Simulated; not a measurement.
# Where H_O puts its levels in the gap of LaOF (P4/nmm)

Wanted: the transition levels of a hydrogen on a lattice site in LaOF (P4/nmm), from a cell of 48 host atoms with 1 O taken out and 1 H put in.

Method: place-levels on r2SCAN runs: charge-transition levels and formation energies with image-charge correction and potential alignment at the atomic sites.

## 1. The structure

The cell holds 48 atoms: 16 La, 15 O, 16 F and 1 H. Its edges and angles: a = 8.154 Å, b = 8.154 Å, c = 11.651 Å, α = 90.0°, β = 90.0°, γ = 90.0°. It derives from LaOF (space group P4/nmm). Nearest the centre at fractional (0.500, 0.500, 0.750): H45 at 0.00 Å, La19 at 2.39 Å, La43 at 2.39 Å, La32 at 2.39 Å, La44 at 2.39 Å, O34 at 2.88 Å, O10 at 2.88 Å, O22 at 2.88 Å.

Structure file:

```xyz
48
Lattice="8.1536 0.0000 0.0000 0.0000 8.1536 0.0000 0.0000 0.0000 11.6508" Properties=species:S:1:pos:R:3 pbc="T T T"
La    2.0384    0.0000    4.1686
La    0.0000    2.0384    1.6568
O     0.0000    0.0000    2.9127
O     2.0384    2.0384    2.9127
F     2.0384    2.0384    0.0000
F     0.0000    0.0000    0.0000
La    2.0384    0.0000    9.9939
La    0.0000    2.0384    7.4822
O     0.0000    0.0000    8.7381
O     2.0384    2.0384    8.7381
F     2.0384    2.0384    5.8254
F     0.0000    0.0000    5.8254
La    2.0384    4.0768    4.1686
La    0.0000    6.1152    1.6568
O     0.0000    4.0768    2.9127
O     2.0384    6.1152    2.9127
F     2.0384    6.1152    0.0000
F     0.0000    4.0768    0.0000
La    2.0384    4.0768    9.9939
La    0.0000    6.1152    7.4822
O     0.0000    4.0768    8.7381
O     2.0384    6.1152    8.7381
F     2.0384    6.1152    5.8254
F     0.0000    4.0768    5.8254
La    6.1152    0.0000    4.1686
La    4.0768    2.0384    1.6568
O     4.0768    0.0000    2.9127
O     6.1152    2.0384    2.9127
F     6.1152    2.0384    0.0000
F     4.0768    0.0000    0.0000
La    6.1152    0.0000    9.9939
La    4.0768    2.0384    7.4822
O     4.0768    0.0000    8.7381
O     6.1152    2.0384    8.7381
F     6.1152    2.0384    5.8254
F     4.0768    0.0000    5.8254
La    6.1152    4.0768    4.1686
La    4.0768    6.1152    1.6568
O     4.0768    4.0768    2.9127
O     6.1152    6.1152    2.9127
F     6.1152    6.1152    0.0000
F     4.0768    4.0768    0.0000
La    6.1152    4.0768    9.9939
La    4.0768    6.1152    7.4822
H     4.0768    4.0768    8.7381
O     6.1152    6.1152    8.7381
F     6.1152    6.1152    5.8254
F     4.0768    4.0768    5.8254
```

Screening for the image-charge correction: ε∞ = (3.78, 3.78, 3.33), ε0 = (17.99, 17.99, 12.96), computed on the host (DFPT, PBEsol, on the r2SCAN cell), and a cell off the functional's own equilibrium shifts the ionic part.

The cell's shortest repeat is 8.2 Å.

## 2. The runs of each charge state

A transition level is the Fermi level at which two charge states cost the same, so each charge needs its own total energy, at its own relaxed structure.

Each atom starts 0.08 Å or so off its site in a random direction: a symmetric start keeps its symmetry, and would miss off-centre moves and Jahn–Teller distortions. Forces are taken at the zone centre alone. The cell holds 1 electron more than the neutral one, with a uniform background that keeps it neutral on the whole.

The sampling was tested on the host first: at the k-points planned (1x1x1 Gamma-centred) its energy lies 0.027 eV an atom from the dense-mesh value, so the final energies take a denser sampling.

One state's input; the others differ in charge, spin, start and seed, and in occupations where the table says so.

The input, qm1.relax_smeared/input.yaml:

```yaml
crystal:
  lattice:
    - [4.07681041, 0.0, 0.0]
    - [0.0, 4.07681041, 0.0]
    - [0.0, 0.0, 5.82537677]
  atoms:
    - { symbol: La, position: [0.5, 0.0, 0.71558582] }
    - { symbol: La, position: [0.0, 0.5, 0.28441418] }
    - { symbol: O, position: [0.0, 0.0, 0.5] }
    - { symbol: O, position: [0.5, 0.5, 0.5] }
    - { symbol: F, position: [0.5, 0.5, 0.0] }
    - { symbol: F, position: [0.0, 0.0, 0.0] }
  supercell: [2, 2, 2]
  defects: [{ substitution: { at: 44, symbol: H } }]
total_charge: -1
basis:
  ecutwfc: 500
  xc_grid: 2
hamiltonian:
  xc: r2scan
kpoints:
  mp_grid: { grid: [1, 1, 1] }
scf:
  occupations: { method: fermi_dirac, width: 0.01 }
  max_iter: 80
output:
  forces: true
  charged_corrections:
    epsilon: [3.78, 3.78, 3.33]
    static_epsilon: [17.99, 17.99, 12.96]
relax:
  f_tol: 0.01
  max_steps: 80
  random_displacement: { amplitude: 0.08, seed: 8162 }
checkpoint:
  write: "../qm1.relax_smeared.run"
  compress: false
  write_wavefunctions: true
  write_every: 100000
```

Started as:

```console
dft run input.yaml --threads 4 --pin off --max-ram 7536MiB --backend cpu --events-out ev --progress --plain --runs-dir out
```

The relaxed structure is kept and the sampling changed to a 2×2×2 shifted mesh.

The run of this state that the levels use, under r2SCAN:

The input, qm1.point/input.yaml:

```yaml
crystal:
  checkpoint: "../qm1.relax_smeared.run"
  host: checkpoint
total_charge: -1
basis:
  ecutwfc: 500
  xc_grid: 2
hamiltonian:
  xc: r2scan
kpoints:
  mp_grid: { grid: [2, 2, 2], shift: [0.5, 0.5, 0.5] }
scf:
  occupations: { method: fermi_dirac, width: 0.01 }
  max_iter: 80
output:
  forces: true
  eigenvalues: true
  charged_corrections:
    epsilon: [3.78, 3.78, 3.33]
    static_epsilon: [17.99, 17.99, 12.96]
    defect_position: [0.5, 0.5, 0.75]
  eigenstates: { localisation: true }
  populations: true
  band_densities: [{ bands: [v1, v1] }, { bands: [c1, c1] }]
  write_density: true
  write_potential: true
  volumetric_format: npy
  elf: true
checkpoint:
  read: "../qm1.relax_smeared.run"
  write: "../qm1.point.run"
  compress: false
  write_wavefunctions: false
  write_every: 100000
```

Relaxations under r2SCAN at the zone centre alone; times on 4 threads of AMD EPYC 9R45, shared host:

```
charge  moment (μB)  occupations    outcome  steps  largest displacement against the far atoms (Å)     time
    −1            0  fermi-dirac  converged     11                                            0.16     34 s
     0            1  fermi-dirac  converged     10                                            0.11     75 s
    −1            2  fermi-dirac  converged     12                                            0.12  1.7 min
```

Single points under r2SCAN at a 2×2×2 shifted mesh; times on 4 threads of AMD EPYC 9R45, shared host:

```
charge  moment (μB)  occupations    outcome  time
    −1            0  fermi-dirac  converged  34 s
     0            1  fermi-dirac  converged  68 s
    −1            2  fermi-dirac  converged  78 s
```

Distances (Å) from H45 to the nearest atoms after relaxation with r2SCAN:

```
charge  moment (μB)       1.       2.       3.       4.      5.      6.
    −1            0  La 2.40  La 2.40  La 2.43  La 2.46  O 2.79  O 2.79
    −1            2  La 2.39  La 2.39  La 2.41  La 2.41  O 2.73  O 2.88
     0            1  La 2.45  La 2.45  La 2.45  La 2.45  O 2.77  O 2.77
```

## 3. Placing the levels, r2SCAN

A charged cell interacts with its images and the background, and its potential has another zero than the host's. place-levels removes the first by a point-charge model, screened by the static dielectric constant since the ions have relaxed around the charge, and the second by comparing potentials at atoms far from the defect.

The host is a run of the defect-free crystal in the same cutoffs, grids and k-points, so that basis and sampling errors cancel in part in the differences. The host is run in a cell of 6 atoms on a matching mesh. Its band edges are searched through the zone by a band path, so the gap is smaller than, or equal to, that on the mesh. Chemical potentials are energies per atom of O (O2 molecule) and H (H2 molecule), run with the same functional and cutoff.

The input, levels.point.yaml:

```yaml
host:
  run: host.point.run
states: [qm1.point.run, q0_M1.point.run, qm1_M2.point.run]
geometry_from:
  qm1.point.run: qm1.relax_smeared.run
  q0_M1.point.run: q0_M1.relax_smeared.run
  qm1_M2.point.run: qm1_M2.relax_smeared.run
  host.point.run: host.relax.run
chemical_potentials:
  O:
    energy: -565.983079
    dataset: "<sha256 of the dataset>"
  H:
    energy: -15.945667
    dataset: "<sha256 of the dataset>"
epsilon: [3.78, 3.78, 3.33]
static_epsilon: [17.99, 17.99, 12.96]
vertical:
  - { from: qm1.point.run, to: qm1.point_neutral.run }
  - { from: qm1_M2.point.run, to: qm1_M2.point_neutral.run }
```

Started as:

```console
dft place-levels levels.point.yaml -- --threads 4 --pin off --max-ram 7536MiB
```

Numbers of over 12 decimals in the logs are rounded to 6 here.

The program printed:

```text
[... repeated set-up lines and file paths are left out, and long positions are rounded to six places ...]
(0/-1) 4.669 eV above the valence edge, 0.368 eV under the conduction edge
formation energy of charge 0: +6.154 eV with the Fermi level at the valence edge
formation energy of charge -1: +10.823 eV with the Fermi level at the valence edge
vertical -1 to 0: no energy, since no alignment is typed
  the change from vertical[0].from (qm1.point.run) to vertical[0].to (qm1.point_neutral.run): by its potential at epsilon [3.78, 3.78, 3.33] it stands at 0.679 0.501 0.686, with an rms radius of about 2.5 Å (1.7 1.6 1.1 Å across the planes of the cell's [...]
vertical -1 to 0: no energy, since no alignment is typed
  the change from vertical[1].from (qm1_M2.point.run) to vertical[1].to (qm1_M2.point_neutral.run): by its potential at epsilon [3.78, 3.78, 3.33] it stands at 0.432 0.568 0.749, with an rms radius of about 2.3 Å (1.4 1.4 1.0 Å across the planes of the cell's [...]
  edges by r2scan, gap 5.037 eV; the host is sampled to repeats of 23.06 Å
  the defect's cells are sampled to repeats of 23.06 Å, like sampling
  charge 0: +0.000 eV for its dipole among its images, +0.000 omitted
  charge -1: -121831.1981 eV with its correction of +0.158 eV, at epsilon [17.99, 17.99, 12.96], aligned at sites: -0.0340 eV, mean over 37 atomic sites at or beyond 4.08 Å from the defect at [0.5000, 0.5000, 0.7500], with +0.021589 for the charge's moments [...]
  charge -1: states[0] (qm1.point.run) stands 0.247 eV higher, with a moment of 0.00 μB against 2.00
  of states[1] (q0_M1.point.run): stability_check_not_made
  of states[2] (qm1_M2.point.run): it parts from the run at its places by a charge that spreads by about 1.4 Å along one vector (1.4 Å or more is wide), by its potential at epsilon [3.78, 3.78, 3.33], taken for that of held ions (one typed too small widens [...]
  of states[0] (qm1.point.run): it parts from the run at its places by a charge that spreads by about 1.7 Å along one vector (1.4 Å or more is wide), by its potential at epsilon [3.78, 3.78, 3.33], taken for that of held ions (one typed too small widens it), [...]
  of vertical[0].from (qm1.point.run): its sublattices stand up to 0.0401 Å off the host's, which by the two runs' forces adds about +0.03 eV to its energy against the host's, and moves the band edges: relax the crystal first, and build the cells on it; [...]
  of vertical[0].to (qm1.point_neutral.run): stability_check_not_made
  of vertical[1].from (qm1_M2.point.run): stability_check_not_made; [...]
  of vertical[1].to (qm1_M2.point_neutral.run): stability_check_not_made
```

It took 0.2 s on 4 threads of AMD EPYC 9R45, shared host.

Levels between the charges placed, in eV above the valence top:

```
        gap (eV)  (0/−1)
r2SCAN      5.04    4.67
```

Corrections by state:

```
charge  moment (μB)  image terms and alignment (eV)  band filling (eV)                                  ε used  over the lowest of its charge, as the program ranks them, band filling apart (eV)
     0          1.0                           0.000                  -                                       -                                                                              0.000
    −1          2.0                           0.158                  -  principal values (12.96, 17.99, 17.99)                                                                              0.000
    −1          0.0                           0.164                  -  principal values (12.96, 17.99, 17.99)                                                                              0.247
```

The charged structures listed were also run neutral, and place-levels reads from each pair, by the potential or the spins, how wide the charge is by which they differ; that can be the carrier of either run.

```
charge  rms radius (Å)  spread where it is widest against the cell (Å)  wide from (Å)  reading
    −1             2.3                                            1.45           1.41     wide
```

The neutral runs of these pairs need not share the spin of the lowest neutral state, and very wide values only mean spread over the cell.

From the program's caveats on the states, each cut to its opening words:

- charge 0 (1 μB), −1 (2 μB): flagged: stability check not made
- charge −1 (2 μB): it parts from the run at its places by a charge that spreads by about 1.4 Å along one vector (1.4 Å or more is wide), by its potential at epsilon [3.78, 3.78, [...]
- charge −1: it parts from the run at its places by a charge that spreads by about 1.7 Å along one vector (1.4 Å or more is wide), by its potential at epsilon [3.78, 3.78, [...]
- charge −1: the host's ions (past the first shell or, of a walk that freed a part, those that it held) aren't shown at rest: they stand up to 0.163 Å off their sites, 0.62 [...]
- charge −1: its sublattices stand up to 0.0401 Å off the host's, which by the two runs' forces adds about +0.03 eV to its energy against the host's, and moves the band [...]

Chemical potentials of the elements' reference phases, run alike. Formation energies (elemental references), with the Fermi level at the valence top and at the conduction bottom (gap 5.04 eV):

```
charge  at valence top (eV)  at conduction bottom (eV)  correction included (eV)
     0                 6.15                       6.15                      0.00
    −1                10.82                       5.79                      0.16
```

```
Fermi level (eV)  lowest formation energy (eV)
            0.00                          6.15
            0.46                          6.15
            0.92                          6.15
            1.37                          6.15
            1.83                          6.15
            2.29                          6.15
            2.75                          6.15
            3.21                          6.15
            3.66                          6.15
            4.12                          6.15
            4.58                          6.15
            5.04                          5.79
```

## 4. The same at the relaxations' own k-points

The relaxations' own energies give the levels at their sampling, for comparison.

The input, levels.relax_mesh.yaml:

```yaml
host:
  run: host.relax.run
states: [qm1.relax_smeared.run, q0_M1.relax_smeared.run, qm1_M2.relax_smeared.run]
chemical_potentials:
  O:
    energy: -565.983079
    dataset: "<sha256 of the dataset>"
  H:
    energy: -15.945667
    dataset: "<sha256 of the dataset>"
```

Started as:

```console
dft place-levels levels.relax_mesh.yaml -- --threads 4 --pin off --max-ram 7536MiB
```

The program printed:

```text
(0/-1) 4.662 eV above the valence edge, 0.336 eV under the conduction edge
formation energy of charge 0: +6.001 eV with the Fermi level at the valence edge
formation energy of charge -1: +10.663 eV with the Fermi level at the valence edge
  edges by r2scan, gap 4.999 eV; the host is sampled to repeats of 8.15 Å
[... the lines on each state left out ...]
```

It took 0.08 s on 4 threads.

Levels between neighbouring charges, in eV above the valence top:

```
                       gap (eV)  (0/−1)
the zone centre alone      5.00    4.66
 a 2×2×2 shifted mesh      5.04    4.67
```

Going from the zone centre alone to a 2×2×2 shifted mesh moves the levels that carry no band-filling term by up to 0.01 eV and formation energies against the elements by up to 0.16 eV.

## 5. Another choice

A choice is tested by changing it alone.

levels.try0.yaml is levels.point.yaml with these lines changed:

```diff
-epsilon: [3.78, 3.78, 3.33]
-static_epsilon: [17.99, 17.99, 12.96]
+epsilon: 4.82
+static_epsilon: 21.45
```

Started as:

```console
dft place-levels levels.try0.yaml -- --threads 4 --pin off --max-ram 7536MiB
```

The program printed:

```text
(0/-1) 4.658 eV above the valence edge, 0.379 eV under the conduction edge
formation energy of charge 0: +6.154 eV with the Fermi level at the valence edge
formation energy of charge -1: +10.812 eV with the Fermi level at the valence edge
vertical -1 to 0: no energy, since no alignment is typed
vertical -1 to 0: no energy, since no alignment is typed
  edges by r2scan, gap 5.037 eV; the host is sampled to repeats of 23.06 Å
[... the lines on each state left out ...]
```

Wall time 0.23 s (4 threads of AMD EPYC 9R45 (Zen 5), shared host).

The change: single dielectric constants in place of the tensors, a third over their means.

Levels in eV above the valence top; the changed ones are not the defect's:

```
           gap (eV)  (0/−1)
  changed      5.04    4.66
as set up      5.04    4.67
```

The largest shift is 0.01 eV.

## 6. Outcome

```yaml
gap_of_the_host: 5.04 eV (r2SCAN)
level_0_minus_1: 4.67 eV above the valence top
lowest_of_the_charges_placed_just_above_the_valence_top_0p02_ev: 0
lowest_of_the_charges_placed_just_below_the_conduction_bottom_0p02_ev: −1
lowest_formation_energy_at_mid_gap_of_the_charges_run_elemental_references: 6.15 eV
```

In words: Of the charges placed (−1 and 0), the lowest changes at 4.67 eV (0/−1) above the valence top, in a gap of 5.04 eV. Charges above 0 and below −1 were not placed, so these runs say nothing of levels that involve them. States placed: 0 at 1 μB; −1 at 2 μB and 0 μB. Other spin states or structures, where not listed, weren't placed. H is taken at its element; compounds, which aren't counted here, bound the chemical potentials and would shift these formation energies. Going from the zone centre alone to a 2×2×2 shifted mesh moves the levels that carry no band-filling term by up to 0.01 eV and formation energies against the elements by up to 0.16 eV. Keep in mind: the images are only 8.2 Å apart; r2SCAN makes the gap too small and tends to spread out bound carriers; where a gas molecule sets a chemical potential or the host's formation energy, its binding is uncorrected; spin–orbit coupling, which can matter with heavy atoms, is left out; force components of up to 0.32 eV/Å remain in a run at the final settings.

[Logs are printed without paths, hosts, clocks, repeated set-up lines and the standing remarks that a program may print on its own settings, such as how far it seeks lower states.]

[Hosts, paths, dates, database ids (printed as entryN), source tags and the programs' standing remarks are cut or masked in the printed files.]

[Where a table of states has a column of steps, it counts the stored structures, which are thinned; the runs took as many ionic steps or more.]

[A defect's name tells the site on which it was built; relaxed atoms can leave that site.]

[For some hosts the program warned that the k-mesh of the response run may be too coarse for force constants and the static dielectric constant; such warnings are not shown here.]
